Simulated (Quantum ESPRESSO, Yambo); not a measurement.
# A GW chain in Yambo: BN (P6_3/mmc), part 3 of 3

Wanted: ground state, empty states, screening and self-energy for BN (P6_3/mmc).

Quantum ESPRESSO 7.5 and Yambo 5.3.0; PBE and many-body steps on it, plane waves. Known limits of the many-body steps: not at the basis limit; coarse k mesh.

So far. Step 3 (Bands along the symmetry lines): The gap is 4.291 eV, −0.138 eV from the run before at this level. Step 4 (Empty states on the mesh, 6×6×2 mesh, 90 bands): On this mesh the gap is 4.314 eV.

## 6. Screening and self-energy, 6×6×2 mesh, 90 bands, screening to 163.3 eV

Now the one-shot GW correction: screening in the RPA, then the self-energy of the levels asked for.

This step: G0W0 on PBE, plane waves, norm-conserving pseudopotentials.

Contents of gw1.in:

```
HF_and_locXC
gw0
dyson
ppa
em1d
rim_cut
RandQpts= 1000000
RandGvec= 1 RL
EXXRLvcs= 72 Ry
VXCRLvcs= 288 Ry
Chimod= "HARTREE"
% BndsRnXp
 1 | 90 |
%
NGsBlkXp= 12 Ry
% LongDrXp
 1 | 1 | 1 |
%
% GbndRnge
 1 | 90 |
%
DysSolver= "n"
ExtendOut
PPAPntXp= 27.21138 eV
% QPkrange
 14 | 14 | 7 | 10 |
 7 | 7 | 7 | 10 |
 1 | 1 | 7 | 10 |
%
```

Started as:

```bash
$ OMP_NUM_THREADS=1 mpirun -n 4 yambo -F gw1.in -J gw1 -C gw1 > gw1.log
```

The log of the run:

```text
 Yambo, version 5.3.0

 [02] CORE Variables Setup
 =========================

  [... cell, symmetries and grids as in the set-up ...]

  [02.05] Energies & Occupations
  ==============================

  [X] === General ===
  [X] Electronic Temperature                        :  0.000000  0.000000 [eV K]
  [X] Bosonic    Temperature                        :  0.000000  0.000000 [eV K]
  [X] Finite Temperature mode                       : no
  [X] El. density                                   :  0.44236E+24 [cm-3]
  [X] Fermi Level                                   :  4.698546 [eV]

  [X] === Gaps and Widths ===
  [X] Conduction Band Min                           :  4.314160 [eV]
  [X] Valence Band Max                              :  0.000000 [eV]
  [X] Filled Bands                                  :   8
  [X] Empty Bands                                   :    9   90
  [X] Direct Gap                                    :  4.669575 [eV]
  [X] Direct Gap localized at k                     :  14
  [X] Indirect Gap                                  :  4.314160 [eV]
  [X] Indirect Gap between kpts                     :  14   7
  [X] Last valence band width                       :  3.190982 [eV]
  [X] 1st conduction band width                     :  3.840425 [eV]

 [03] Transferred momenta grid and indexing
 ==========================================

 IBZ Q-points                                      :  14
 BZ  Q-points                                      :   72

 K/Q-points units:
 rlu = crystal or reduced units; cc = cartesian coordinates; iku = interal k-units

 Q [ 1]         [rlu]:  0.000000  0.000000  0.000000
 Q [ 2]         [rlu]:  0.000000  0.000000 -0.500000
 Q [ 3]         [rlu]:  0.45246E-17  0.16667       0.0000
 Q [ 4]         [rlu]:  0.45246E-17  0.16667     -0.50000
 Q [ 5]         [rlu]:  0.90491E-17  0.33333       0.0000
 Q [ 6]         [rlu]:  0.90491E-17  0.33333     -0.50000
 Q [ 7]         [rlu]: -0.13574E-16 -0.50000       0.0000
 Q [ 8]         [rlu]: -0.13574E-16 -0.50000     -0.50000
 Q [ 9]         [rlu]:  0.166667  0.166667  0.000000
 Q [10]         [rlu]:  0.166667  0.166667 -0.500000
 Q [11]         [rlu]:  0.166667  0.333333  0.000000
 Q [12]         [rlu]:  0.166667  0.333333 -0.500000
 Q [13]         [rlu]:  0.333333  0.333333  0.000000
 Q [14]         [rlu]:  0.333333  0.333333 -0.500000

 [04] Coloumb potential Random Integration (RIM)
 ===============================================

  [04.01] RIM initialization
  ==========================

  * Diagonal components only detected *

  8 x (sBL volume)        :  0.112915 [a.u.]
  sBZ random points       :  1000000
  Points outside the sBZ  :   7981908
  RL volume               :  1.016236 [a.u.]
  Integrated volume       :  1.018540 [a.u.]

  [04.02] RIM integrals
  =====================

  Gamma point sphere radius             :  0.087673 [a.u.]
  Points outside the sphere             :   800056
  [Int_sBZ(q=0) 1/q^2]*(Vol_sBZ)^(-1/3) =:  7.718302
                                 should be <:  7.795600

  Summary of Coulomb integrals for non-metallic bands |Q|[au] RIM/Bare

  Q [1] 0.100000E-4 0.990085 * Q [2] 0.249574 1.075393
  Q [3] 0.255544 1.053879 * Q [4] 0.357197 1.052688
  Q [9] 0.442616 1.021893 * Q [10] 0.508130 1.021750
  Q [5] 0.511089 1.016956 * Q [6] 0.568770 1.016958
  Q [11] 0.676107 1.010896 * Q [12] 0.720700 1.010784
  Q [7] 0.766633 1.008740 * Q [8] 0.806234 1.008615
  Q [13] 0.885232 1.007388 * Q [14] 0.919741 1.007309

 [05] Dipoles
 ============

  [05.01] Setup: observables and procedures
  =========================================

 [06] Dynamic Dielectric Matrix (PPA)
 ====================================

 [WR./gw1//ndb.pp]---------------------------------------------------------------
  Brillouin Zone Q/K grids (IBZ/BZ)                :   14   72   14   72
  RL vectors                                       :   3391 [WF]
  Coulomb cutoff potential                         : none
  Electronic Temperature                           :  0.000000 [K]
  Bosonic    Temperature                           :  0.000000 [K]
  PPA    diel. fun.  energies                      : Perdew, Burke & Ernzerhof(X)+Perdew, Burke & Ernzerhof(C)
  wavefunctions                                    : Perdew, Burke & Ernzerhof(X)+Perdew, Burke & Ernzerhof(C)
  Global Gauge                                     : length
  X matrix size                                    :  189
  X band range                                     :    1   90
  X e/h energy range                               : -1.000000 -1.000000 [eV]
  X Time ordering                                  : R
  X Hxc Kernel                                     : HARTREE
  X Drude frequency                                :  0.000000  0.000000
  X poles                                          :  100.0000 [o/o]
  RL vectors in the sum                            :   3391
  [r,Vnl] included                                 : yes
  Field direction                                  :  0.577350E-5  0.577350E-5  0.577350E-5
  BZ energy Double Grid                            : no
  BZ energy DbGd points                            : 0
  BZ Q point size factor                           : -1.000000
  X Optical Averaged directions                    : none

 [07] Local Exchange-Correlation + Non-Local Fock
 ================================================

 [VXC] Plane waves :  20149
 [EXS] Plane waves :  2483

 QP @ state[ 1 ] K range:  1  1
 QP @ state[ 1 ] b range:   7  10
 QP @ state[ 2 ] K range:   7   7
 QP @ state[ 2 ] b range:   7  10
 QP @ state[ 3 ] K range:  14  14
 QP @ state[ 3 ] b range:   7  10

 [xc] Functional : Perdew, Burke & Ernzerhof(X)+Perdew, Burke & Ernzerhof(C)
 [xc] LIBXC used to calculate xc functional
  PP Number of Atomic Species                      :  2
  NLCC RL compoments                               :  20149
  PP Number of Atomic Species                      :  2
  NLCC RL compoments                               :  20149

 [xc] E_xc :  -7.384420 [Ha]
      E_xc :  -14.76884 [Ry]

  Local XC kind (lXC) : Perdew, Burke & Ernzerhof(X)+Perdew, Burke & Ernzerhof(C)
  Non-Local XC kind (nlXC) : Hartree-Fock

  Corrections @ K [1] :  [eV]
 <7|nlXC|7> = -22.66614 -0.83475E-17 <7|lXC|7> = -18.42829 -0.11329E-14
 <8|nlXC|8> = -22.66610 -0.24169E-17 <8|lXC|8> = -18.42829  0.37763E-15
 <9|nlXC|9> = -4.450487 -0.18001E-17 <9|lXC|9> = -8.606224 -0.37763E-15
 <10|nlXC|10> = -7.111859 -0.11771E-17 <10|lXC|10> = -13.67039  0.000000

  Corrections @ K [7] :  [eV]
 <7|nlXC|7> = -18.53788  0.50452E-17 <7|lXC|7> = -14.85874 -0.94408E-16
 <8|nlXC|8> = -19.83872 -0.66784E-17 <8|lXC|8> = -16.38986  0.000000
 <9|nlXC|9> = -5.384306  0.41429E-17 <9|lXC|9> = -10.29200 -0.94408E-16
 <10|nlXC|10> = -7.002057 -0.16723E-17 <10|lXC|10> = -12.48726  0.53105E-16

  Corrections @ K [14] :  [eV]
 <7|nlXC|7> = -19.84839  0.32915E-17 <7|lXC|7> = -16.63092 -0.47204E-16
 <8|nlXC|8> = -19.84802  0.13062E-17 <8|lXC|8> = -16.63092  0.35403E-16
 <9|nlXC|9> = -5.650106  0.12670E-17 <9|lXC|9> = -10.92032 -0.23602E-16
 <10|nlXC|10> = -5.649735 -0.27937E-17 <10|lXC|10> = -10.92032 -0.94408E-16

  [07.01] Hartree-Fock occupations report
  =======================================

  [Hartree-Fock] === General ===
  [Hartree-Fock] Electronic Temperature             :  0.000000  0.000000 [eV K]
  [Hartree-Fock] Bosonic    Temperature             :  0.000000  0.000000 [eV K]
  [Hartree-Fock] Finite Temperature mode            : no
  [Hartree-Fock] El. density                        :  0.44236E+24 [cm-3]
  [Hartree-Fock] Fermi Level                        :  4.698546 [eV]

  [Hartree-Fock] === Gaps and Widths ===
  [Hartree-Fock] Conduction Band Min                :  4.771942 [eV]
  [Hartree-Fock] Valence Band Max                   : -0.076747 [eV]
  [Hartree-Fock] Filled Bands                       :   8
  [Hartree-Fock] Empty Bands                        :    9   90
  [Hartree-Fock] Direct Gap                         :  4.953946 [eV]
  [Hartree-Fock] Direct Gap localized at k          :  13
  [Hartree-Fock] Indirect Gap                       :  4.848689 [eV]
  [Hartree-Fock] Indirect Gap between kpts          :  13   8
  [Hartree-Fock] Last valence band width            :  5.467197 [eV]
  [Hartree-Fock] 1st conduction band width          :  5.167845 [eV]

 [08] Dyson equation: Newton solver
 ==================================

  [08.01] G0W0 (W PPA)
  ====================

  [  GW  ] Bands range     :    1   90
  [GW/PPA] G damping       :  0.100000 [eV]

  QP @ state[ 1 ] K range:  1  1
  QP @ state[ 1 ] b range:   7  10
  QP @ state[ 2 ] K range:   7   7
  QP @ state[ 2 ] b range:   7  10
  QP @ state[ 3 ] K range:  14  14
  QP @ state[ 3 ] b range:   7  10

   Sc/G bands                                       :    1   90
   Sc/G damping                                     :  0.100000 ev
   Sc bands terminator                              : no
   Sx RL components                                 :  2483

   QP @ state[ 1 ] K range                          :  1  1
   QP @ state[ 1 ] b range                          :   7  10
   QP @ state[ 2 ] K range                          :   7   7
   QP @ state[ 2 ] b range                          :   7  10
   QP @ state[ 3 ] K range                          :  14  14
   QP @ state[ 3 ] b range                          :   7  10
   GF energies kind                                 : Perdew, Burke & Ernzerhof(X)+Perdew, Burke & Ernzerhof(C)
   GF WF`s kind                                     : Perdew, Burke & Ernzerhof(X)+Perdew, Burke & Ernzerhof(C)
   Xs energies kind                                 : Perdew, Burke & Ernzerhof(X)+Perdew, Burke & Ernzerhof(C)
   Xs WF`s kind                                     : Perdew, Burke & Ernzerhof(X)+Perdew, Burke & Ernzerhof(C)

 [11] Game Over & Game summary
```

Numbers from this step:

```
G0W0 gap on the points computed              : 5.636 eV
starting gap on the mesh                     : 4.314 eV
k of the valence top                         : 0.3333, 0.3333, -0.5
k of the conduction bottom                   : 0, -0.5, 0
least direct G0W0 gap on the computed points : 6.119 eV
Z at the valence top                         : 0.8067
Z at the conduction bottom                   : 0.8403
```

The gap on the mesh goes from 4.31 eV to 5.64 eV, a correction of +1.32 eV. The start differs from the 4.43 eV found before because the two sample other k points.

Limits: finite bands, cutoff and mesh; coarse k mesh. v1 is the top filled band, c1 the lowest empty one. The levels before and after the correction (eV, zero at the valence-band top of each column):

```csv
,conduction bottom,valence top
Kohn-Sham,4.31,0.00
G0W0,5.64,0.00
```

|  | level | energy (eV) |
| --- | --- | --- |
| Kohn-Sham | (0 -0.5 0) v2 | -1.427 |
| Kohn-Sham | (0 -0.5 0) v1 | -0.436 |
| Kohn-Sham | (0 -0.5 0) c1 | 4.314 |
| Kohn-Sham | (0 -0.5 0) c2 | 5.659 |
| Kohn-Sham | (0.333 0.333 -0.5) v2-v1 | 0.000 |
| Kohn-Sham | (0.333 0.333 -0.5) c1-c2 | 4.670 |
| G0W0 | (0 -0.5 0) v2 | -1.715 |
| G0W0 | (0 -0.5 0) v1 | -0.509 |
| G0W0 | (0 -0.5 0) c1 | 5.636 |
| G0W0 | (0 -0.5 0) c2 | 7.332 |
| G0W0 | (0.333 0.333 -0.5) v2-v1 | 0.000 |
| G0W0 | (0.333 0.333 -0.5) c1-c2 | 6.119 |

## 7. Where the time went

Times are wall times on the hardware named with each run, good to a factor of about two.

```
                          step   time  memory (GiB)
                  ground state  6.7 s          0.23
bands along the symmetry lines  5.2 s          0.19
      empty states on the mesh  7.2 s          0.26
```

## 8. Outcome

- PBE gap: 4.29 eV, indirect
- G0W0 gap on the mesh: 5.64 eV
- G0W0 gap over the zone (rigid shift): 5.61 eV
- GW settings: 6×6×2 mesh, 90 bands, screening to 163.3 eV, Godby-Needs plasmon pole
- known limits: not at the basis limit; coarse k mesh

**Reading.** G0W0 moves the gap on the mesh from 4.31 eV to 5.64 eV (+1.32 eV), with Z of 0.81 and 0.84 at the edges. The mesh misses the band edges by 0.02 eV in all; a rigid shift gives 5.61 eV for the zone. Only 3 of the mesh's irreducible points were corrected, so a valley elsewhere could overtake. The dearest step here is «screening and self-energy». Against experiment, by G0W0@PBE: the direct gap of 6.12 eV lies +0.14 eV from the measured 5.98 eV (exciton, quoted 2008). An exciton line or allowed optical edge lies below the quasiparticle gap by the binding energy; a forbidden edge can push the onset above it. The calculation has static nuclei and no excitons; a measured gap holds zero-point and thermal motion, which mostly lowers it. Bands and cutoff are finite, so the gap is not at the basis limit. The miss can reach some tenths of an eV and take either sign; the mesh is an error of its own. In the G0W0 run levels were corrected at 3 k points alone, so a gap called «on the mesh» is the least over those, and an edge elsewhere would be missed. The 6×6×2 mesh is coarse for this cell, which bears on the long-range parts of exchange and screening.

[Paths, hosts, dates, memory and timing lines, banners, echoed tables and standing remarks are left out of the program output.]

[Logs are printed without paths, hosts, clocks, repeated set-up lines and the standing remarks that a program may print on its own settings, such as how far it seeks lower states.]

[Runs of the session that timed out or met a known fault of the program may be left out.]

[Hosts, paths, dates, database ids (printed as entryN), source tags and the programs' standing remarks are cut or masked in the printed files.]
